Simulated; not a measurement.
# Te (P3_121, 3 atoms in the cell): pressure against volume, fitted and tested on a withheld row

The database entry behind the starting cell differs from later determinations by our own check (inner coordinate of an old entry), so it need not match the best structure at ambient conditions.

System: Te (P3_121, 3 atoms in the cell), 3 Te in the cell. From the study “Te (P3_121, 3 atoms in the cell): zone-centre modes under pressure”.

Method: DFT LDA, scalar-relativistic, plane waves, PAW; PAW set soft_1. Settings shared by all rows: cutoff 420 eV. Spin-orbit coupling is left out, which can matter for the heavy elements here. The PAW files were made for PBE; the program adapts parts of them to the functional of the run, but their partial waves stay those of PBE, an approximation that was not tested in this session. Only the zone centre was solved, so an instability at another wavevector cannot show here.

Each row is one cell with its response, relaxed at fixed volume as far as symmetry leaves anything free; energies are extrapolated to zero smearing, and E0 is that at rest; shape and atoms are relaxed in each cell where symmetry leaves them free; all runs use 12×12×8 k points and Methfessel-Paxton smearing of 0.2 eV.

Computed values, one withheld:

```csv
volume (Å³/atom),pressure (GPa)
28.185,5.422
28.811,?
29.437,2.852
30.064,1.758
30.69,0.813
31.003,0.391
31.316,-0.004
31.942,-0.687
32.569,-1.261
33.195,-1.736
```

Q: Choose a law, fit it, and give the withheld pressure (volume = 28.811 Å³/atom).

**Law.** The bulk modulus is B = −dP/d ln V, and it changes with volume, so the pressure is fitted as a parabola in u = ln(V/31.003). In symbols, P = c0 + c1 u + c2 u², with pressure in GPa.

**Fit.** Least squares on 9 rows gives c0 = 0.39527, c1 = -40.2288 and c2 = 132.11.

```csv
volume (Å³/atom),u,computed,fit,computed − fit
28.185,-0.095294,5.422,5.4285,-0.0065
29.437,-0.051832,2.852,2.8353,0.0167
30.064,-0.030756,1.758,1.7575,0.0005
30.69,-0.010147,0.813,0.8171,-0.0041
31.003,0,0.391,0.3953,-0.0043
31.316,0.010045,-0.004,0.0045,-0.0085
31.942,0.029838,-0.687,-0.6875,0.0005
32.569,0.049277,-1.261,-1.2663,0.0053
33.195,0.068315,-1.736,-1.7364,0.0004
```

At V = 31.003, where u = 0, the slope gives B = −dP/d ln V = 40.2 GPa. The fit crosses zero pressure at u = 0.0102, V = 31.32 Å³/atom.

**Prediction.** At volume = 28.811 Å³/atom, u = -0.073327, so the law predicts 4.0554 GPa. The computed value is 4.085 GPa, 0.0296 above the prediction (0.7 % of it). The row lies between fitted rows, so this is an interpolation. The miss is 4.1 times the rms residual of the fit, 0.0071.

Measured cost of this study's runs, whether or not they are used above (LDA, Te, 3 atoms, cutoff 420 eV), all on 4 threads of Arm Neoverse V2, shared host:

| run | k-mesh | runs | wall time |
| --- | --- | --- | --- |
| cell relaxation | 9×9×6 | 1 | 28 s |
| cell relaxation | 12×12×8 | 11 | 21 to 39 s each |
| DFPT phonons | 12×12×8 | 10 | 70 to 85 s each |

[Logs are printed without paths, hosts, clocks, repeated set-up lines and the standing remarks that a program may print on its own settings, such as how far it seeks lower states.]

[Hosts, paths, dates, database ids (printed as entryN), source tags and the programs' standing remarks are cut or masked in the printed files.]
